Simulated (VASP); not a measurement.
# Bulk modulus of copper and its pressure at a withheld volume, from a normalised-stress plot

Whoever uses copper as a pressure standard, or models a part under heavy load, needs its pressure at volumes where no calculation has been run. Here six computed pressures are to yield the bulk modulus $B_0$, its pressure derivative $B'$, and the pressure at a volume smaller than any fitted. The first attempt at that last pressure contains an error, which is found and corrected further on.

## From energy to a straight line

The Eulerian strain, positive in compression, is

$$f=\tfrac12\left[(V_0/V)^{2/3}-1\right],\qquad 1+2f=(V_0/V)^{2/3}.$$

The energy of the static crystal is expanded about its minimum and cut after the cubic term, which is the one approximation of the law:

$$E=E_0+\alpha f^2+\beta f^3 .$$

Differentiating the strain gives

$$\frac{df}{dV}=-\frac{1}{3V_0}\left(\frac{V_0}{V}\right)^{5/3}=-\frac{(1+2f)^{5/2}}{3V_0},$$

so that

$$P=-\frac{dE}{df}\frac{df}{dV}=\frac{(1+2f)^{5/2}}{3V_0}\,(2\alpha f+3\beta f^2).$$

The coefficients follow from the bulk modulus,

$$B=-V\frac{dP}{dV}=\frac{1+2f}{3}\,\frac{dP}{df}.$$

At $f=0$ this is $B_0=2\alpha/(9V_0)$, hence $\alpha=\tfrac92B_0V_0$. With $\eta=3\beta/(2\alpha)$, the pressure is $P=3B_0f(1+2f)^{5/2}(1+\eta f)$. To second order, $P=3B_0[f+(5+\eta)f^2]$, and therefore

$$B=B_0\left[1+(12+2\eta)f+\dots\right],\qquad B'=\left.\frac{dB}{dP}\right|_0=\frac{12+2\eta}{3}.$$

Thus $\eta=\tfrac32(B'-4)$ and $\beta=\alpha(B'-4)$. Dividing the known strain factor out of the pressure leaves the normalised stress

$$F=\frac{P}{3f(1+2f)^{5/2}}=B_0+\tfrac32B_0(B'-4)f,$$

a straight line in $f$. It is level for $B'=4$ and rises for a larger $B'$.

## The volume of zero pressure

The pressures come from the stress theorem in density-functional calculations with the local density approximation (LDA). Starting structures of one or more of the runs came from the Crystallography Open Database.

| quantity | symbol | value | unit | origin |
| --- | --- | --- | --- | --- |
| volume an atom at the scale 0.98 | $V_{-}$ | 10.6686 | Å³ | computed [1] |
| pressure there (a third of the trace of the stress) | $P_{-}$ | 3.967 | GPa | computed [1] |
| volume an atom at the scale 1 | $V_{c}$ | 10.8863 | Å³ | computed [1] |
| pressure there (a third of the trace of the stress) | $P_{c}$ | −0.051 | GPa | computed [1] |
| volume an atom at the scale 1.02 | $V_{+}$ | 11.1041 | Å³ | computed [1] |
| pressure there (a third of the trace of the stress) | $P_{+}$ | −3.612 | GPa | computed [1] |
| volume an atom of the withheld run | $V^*$ | 10.2332 | Å³ | from the cell |

[1] Computed: VASP 6.6.1, plane waves and PAW, Kohn-Sham DFT, LDA.

The strain needs $V_0$ first. A parabola through the three middle rows has, at $V_c$, the slope

$$D_1=\frac{P_+-P_-}{V_+-V_-}=\frac{-3.612-3.967}{11.1041-10.6686}=-17.40\ \mathrm{GPa/Å^3}$$

and the second derivative

$$D_2=\frac{2}{0.4355}\left[\frac{-3.561}{0.2178}-\frac{-4.018}{0.2177}\right]=9.67\ \mathrm{GPa/Å^6}.$$

Setting $P_c+D_1\delta+\tfrac12D_2\delta^2=0$, and putting the first-order root $-P_c/D_1$ into the small quadratic term, gives

$$V_0=V_c-\frac{P_c}{D_1}-\frac{D_2}{2D_1}\left(\frac{P_c}{D_1}\right)^2$$

$$V_0=10.8863-\frac{0.051}{17.40}+\frac{9.67}{2\times17.40}\left(\frac{0.051}{17.40}\right)^2=10.8834\ \mathrm{Å^3}.$$

## Fitting the line

The row at $V_c$ is left out, since its $P$ and $f$ both nearly vanish. For the most compressed of the other five rows,

$$100f=50\left[\left(\frac{10.8834}{10.4509}\right)^{2/3}-1\right]=1.370,$$

$$F=\frac{8.484}{3\times0.01370\times(1+2\times0.01370)^{5/2}}=192.9\ \mathrm{GPa}.$$

The rest follow in the same way.

Runs in the fit, with the Eulerian strain and the normalised stress; u = 100f less its mean, w = F less its mean; the sums of the last two columns are S_xx and S_xy (computed: VASP 6.6.1, plane waves and PAW, Kohn-Sham DFT, LDA):

| V (Å³ an atom) | P (GPa) | 100f | F (GPa) | u | w | u² | u·w |
| --- | --- | --- | --- | --- | --- | --- | --- |
| 10.4509 | 8.484 | 1.370 | 192.9 | 1.7378 | 4.86 | 3.0199 | 8.446 |
| 10.6686 | 3.967 | 0.669 | 191.2 | 1.0368 | 3.16 | 1.0750 | 3.276 |
| 11.1041 | −3.612 | −0.665 | 187.2 | −0.2972 | −0.84 | 0.0883 | 0.250 |
| 11.3218 | −6.766 | −1.299 | 185.4 | −0.9312 | −2.64 | 0.8671 | 2.458 |
| 11.5395 | −9.555 | −1.914 | 183.5 | −1.5462 | −4.54 | 2.3907 | 7.020 |
| sum |  | −1.839 | 940.2 |  |  | 7.4410 | 21.450 |
| mean |  | −0.3678 | 188.04 |  |  |  |  |

Least squares, with $x=100f$, gives the slope and the intercept:

$$b=\frac{S_{xy}}{S_{xx}}=\frac{21.450}{7.4410}=2.88\ \mathrm{GPa},$$

$$B_0=\bar F-b\bar x=188.04+2.88\times0.3678=189.10\ \mathrm{GPa}.$$

Residuals of the line, F less (intercept + slope × 100f) (arithmetic):

| 100f | F | line | residual |
| --- | --- | --- | --- |
| 1.370 | 192.9 | 193.05 | −0.15 |
| 0.669 | 191.2 | 191.03 | 0.17 |
| −0.665 | 187.2 | 187.18 | 0.02 |
| −1.299 | 185.4 | 185.36 | 0.04 |
| −1.914 | 183.5 | 183.59 | −0.09 |

The scatter, with two parameters fitted to five rows, is

$$s=\sqrt{\frac{0.15^2+0.17^2+0.02^2+0.04^2+0.09^2}{3}}=0.14\ \mathrm{GPa}.$$

Both end rows lie below the line, which hints at a curvature the law omits. The hint is weak: half a unit in the last digit of $100f$ already moves $F$ by about 0.1 GPa in the rows nearest $V_0$.

Those rows also test $V_0$. An error $\delta V_0$ shifts every $f$ by $\delta V_0/3V_0$, so 0.001 Å³ would move $F$ there by about 0.9 GPa, in opposite directions on the two sides. No such break is seen.

Since $dF/df=100b$,

$$B'=4+\frac{2\times100\times2.88}{3\times189.10}=5.02.$$

## The pressure at the withheld volume

The withheld run has $V^*=10.2332$ Å³, a compression of about six per cent. This is small, so the pressure is taken as the modulus times the relative compression:

$$P^*=B_0\frac{V_0-V^*}{V_0}=189.10\times\frac{10.8834-10.2332}{10.8834}=11.297\ \mathrm{GPa}.$$

## A check against the fitted rows

If pressure were proportional to the change of volume, the rows would be balanced about $V_0$. They are not. The row at 10.4509 Å³ lies about 0.43 Å³ below $V_0$ and has 8.484 GPa; the row at 11.3218 Å³ lies about 0.44 Å³ above and has only 6.766 GPa of tension.

The steps show which way the result is wrong. From 10.6686 to 10.4509 Å³ the pressure rises by about 4.5 GPa. The next equal step, to $V^*$, would raise it by only about 2.8 GPa, as if copper softened under compression.

The fault is Hooke's law with a fixed modulus. By the derivation, $B=B_0(1+3B'f+\dots)$; with $B'\approx5$ and $f\approx0.02$, the modulus at $V^*$ is some 30 % above $B_0$, and about 15 % above it on average along the way. The fitted law must be used instead:

$$100f^*=50\left[\left(\frac{10.8834}{10.2332}\right)^{2/3}-1\right]=2.096,$$

$$c^*=3f^*(1+2f^*)^{5/2}=3\times0.02096\times(1+2\times0.02096)^{5/2}=0.06968,$$

$$P^*=c^*(B_0+b\,x^*)=0.06968\,(189.10+2.88\times2.096)=13.597\ \mathrm{GPa}.$$

This value replaces the 11.297 GPa of the first attempt. With $B'$ held at 4 and the same intercept, the line is level:

$$P_2^*=0.06968\times189.10=13.176\ \mathrm{GPa}.$$

Because $x^*$ lies outside the fitted range, the error of the slope is magnified:

$$\sigma_{\rm pred}=s\sqrt{1+\frac1n+\frac{(x^*-\bar x)^2}{S_{xx}}}=0.14\sqrt{1+\frac15+\frac{(2.096+0.3678)^2}{7.4410}}=0.20\ \mathrm{GPa},$$

$$\sigma_P=0.06968\times0.20=0.014\ \mathrm{GPa}.$$

The runs are deterministic, so this is a yardstick for misfit and numerical noise, not a probability.

| step | symbol | value | unit |
| --- | --- | --- | --- |
| slope of P in V at the middle row | $D_1$ | −17.40 | GPa/Å³ |
| curvature of P in V | $D_2$ | 9.67 | GPa/Å⁶ |
| volume of zero pressure | $V_0$ | 10.8834 | Å³ |
| slope of F in 100f | $b$ | 2.88 | GPa |
| bulk modulus, the intercept | $B_0$ | 189.10 | GPa |
| scatter about the line | $s$ | 0.14 | GPa |
| pressure derivative | $B'$ | 5.02 | – |
| 100f at the withheld volume | $100f^*$ | 2.096 | – |
| factor that turns F into P there | $c^*$ | 0.06968 | – |
| predicted pressure, third order | $P^*$ | 13.597 | GPa |
| predicted pressure with B' fixed at 4 (a level line at the intercept) | $P^*_{2}$ | 13.176 | GPa |
| standard error of F at the withheld strain | $\sigma_{\rm pred}$ | 0.20 | GPa |
| the same as a pressure | $\sigma_P$ | 0.014 | GPa |

| quantity | estimate | reference | unit | estimate less reference |
| --- | --- | --- | --- | --- |
| pressure at the withheld volume, third-order line | 13.597 | 13.595 (a) | GPa | +0.0020 (+0.0 %) |
| pressure there, second order (B' = 4) | 13.176 | 13.595 (a) | GPa | −0.42 (−3.1 %) |
| bulk modulus, against a third-order fit to the total energies of all seven volumes | 189.10 | 185.2 (b) | GPa | +3.9 (+2.1 %) |
| pressure derivative, against that fit | 5.02 | 5.10 (b) | – | −0.080 (−1.6 %) |
| volume of zero pressure, against the minimum of that fit | 10.8834 | 10.934 (b) | Å³ | −0.051 (−0.5 %) |
| bulk modulus, against measurement (bulk modulus B, quoted experimental value) | 189.10 | 142 (c) | GPa | +47.1 (+33 %) |

(a) Full calculation of the withheld volume, by VASP 6.6.1, plane waves and PAW, Kohn-Sham DFT, LDA.

(b) Full calculation: VASP 6.6.1, plane waves and PAW, Birch-Murnaghan fit, LDA.

(c) Measured: "Atomic Scale Surface Segregation in Copper-Gold Nanoparticles" (2023, arXiv:2302.10659); pure element, literature value; literature value used to fit the potential; measurement temperature not stated.

## What the comparison shows

The plot gives $B_0=189.10$ GPa and $B'=5.02$, and predicts 13.597 GPa at the withheld volume. This prediction agrees with the full calculation there within the yardstick. The level line falls 3.1 % short, so the slope is needed even at this modest compression. The test concerns the form of the law: an error common to all the computed stresses would pass unseen.

The fit to the total energies suggests that there is one. Its minimum lies 0.051 Å³ higher, far more than the uncertainty of $V_0$ on the stress curve. With the slope $D_1$, this amounts to a pressure offset of roughly 0.9 GPa. It also accounts for the difference in modulus: at the larger volume $f\approx-0.0015$, and $3B'f$ lowers $B$ by about 2 %.

Smearing is not the cause. The stress belongs to the free energy and the fit to energies extrapolated to zero smearing, but the offset would need a difference between the two that changes by about 0.06 eV an atom per unit of $\ln V$. In the runs it changes by only about 0.001 eV. The cause is the finite basis. The stress theorem keeps the set of plane waves fixed, so that expansion coarsens the basis and raises the energy; the volume of zero pressure then comes out too small. The energies at a fixed cutoff are largely free of this effect. A run at $V_c$ that kept the plane waves of a larger cell, about 0.08 higher in $\ln V$, gives an energy lower by about 0.005 eV an atom. That is about 0.06 eV per unit of $\ln V$, the size the offset needs.

The measured modulus is a literature value quoted in a 2023 study of copper–gold nanoparticles (arXiv:2302.10659), where it served to fit a potential; its temperature is not stated. The computed modulus is 33 % higher. LDA overbinds: its cells are too small, and a smaller cell is stiffer. The fitted rows show how much this matters. Between the two largest volumes, about 5 % above $V_0$, the ratio $-V\,\Delta P/\Delta V$ is only roughly 150 GPa, close to the measured modulus. The crystallographic cell from which the relaxation started is larger still, about 9 % above $V_0$, so the small LDA volume is enough to carry the miss. Zero-point motion and heat, absent from the static lattice, also soften the real crystal, partly by enlarging its volume.

## Where the formula holds

The line is supported here for strains from about −0.02 to +0.02, in a static, bulk, face-centred cubic crystal under uniform pressure. At stronger compression the $f^4$ term of the energy adds an $f^2$ term to $F$, and the plot bends. At strong expansion the crystal loses its stability, and an expansion about $V_0$ is no guide. At finite temperature the pressure of the lattice vibrations must be added, and near melting their anharmonicity as well. In particles of a few nanometres, surface stress contributes to the pressure. A change of crystal structure would require a new curve with its own $V_0$, $B_0$ and $B'$.

Wall times in the study that this comes from, which may hold more runs than are used here (VASP, LDA, Cu, 1 atom, cutoff 400 eV), all on 2 MPI ranks of AMD EPYC 7R43 (Zen 3), shared host:

| run | k-mesh | runs | wall time |
| --- | --- | --- | --- |
| cell relaxation | 13×13×13 | 2 | 7 to 17 s each |
| SCF | 13×13×13 | 7 | 4.6 to 8 s each |
| SCF and bands | 13×13×13 | 1 | 12 s |
| SCF and DOS | 19×19×19 | 1 | 25 s |
| SCF and optical response | 19×19×19 | 1 | 13 s |
| SCF | 16×16×16 | 1 | 7.2 s |
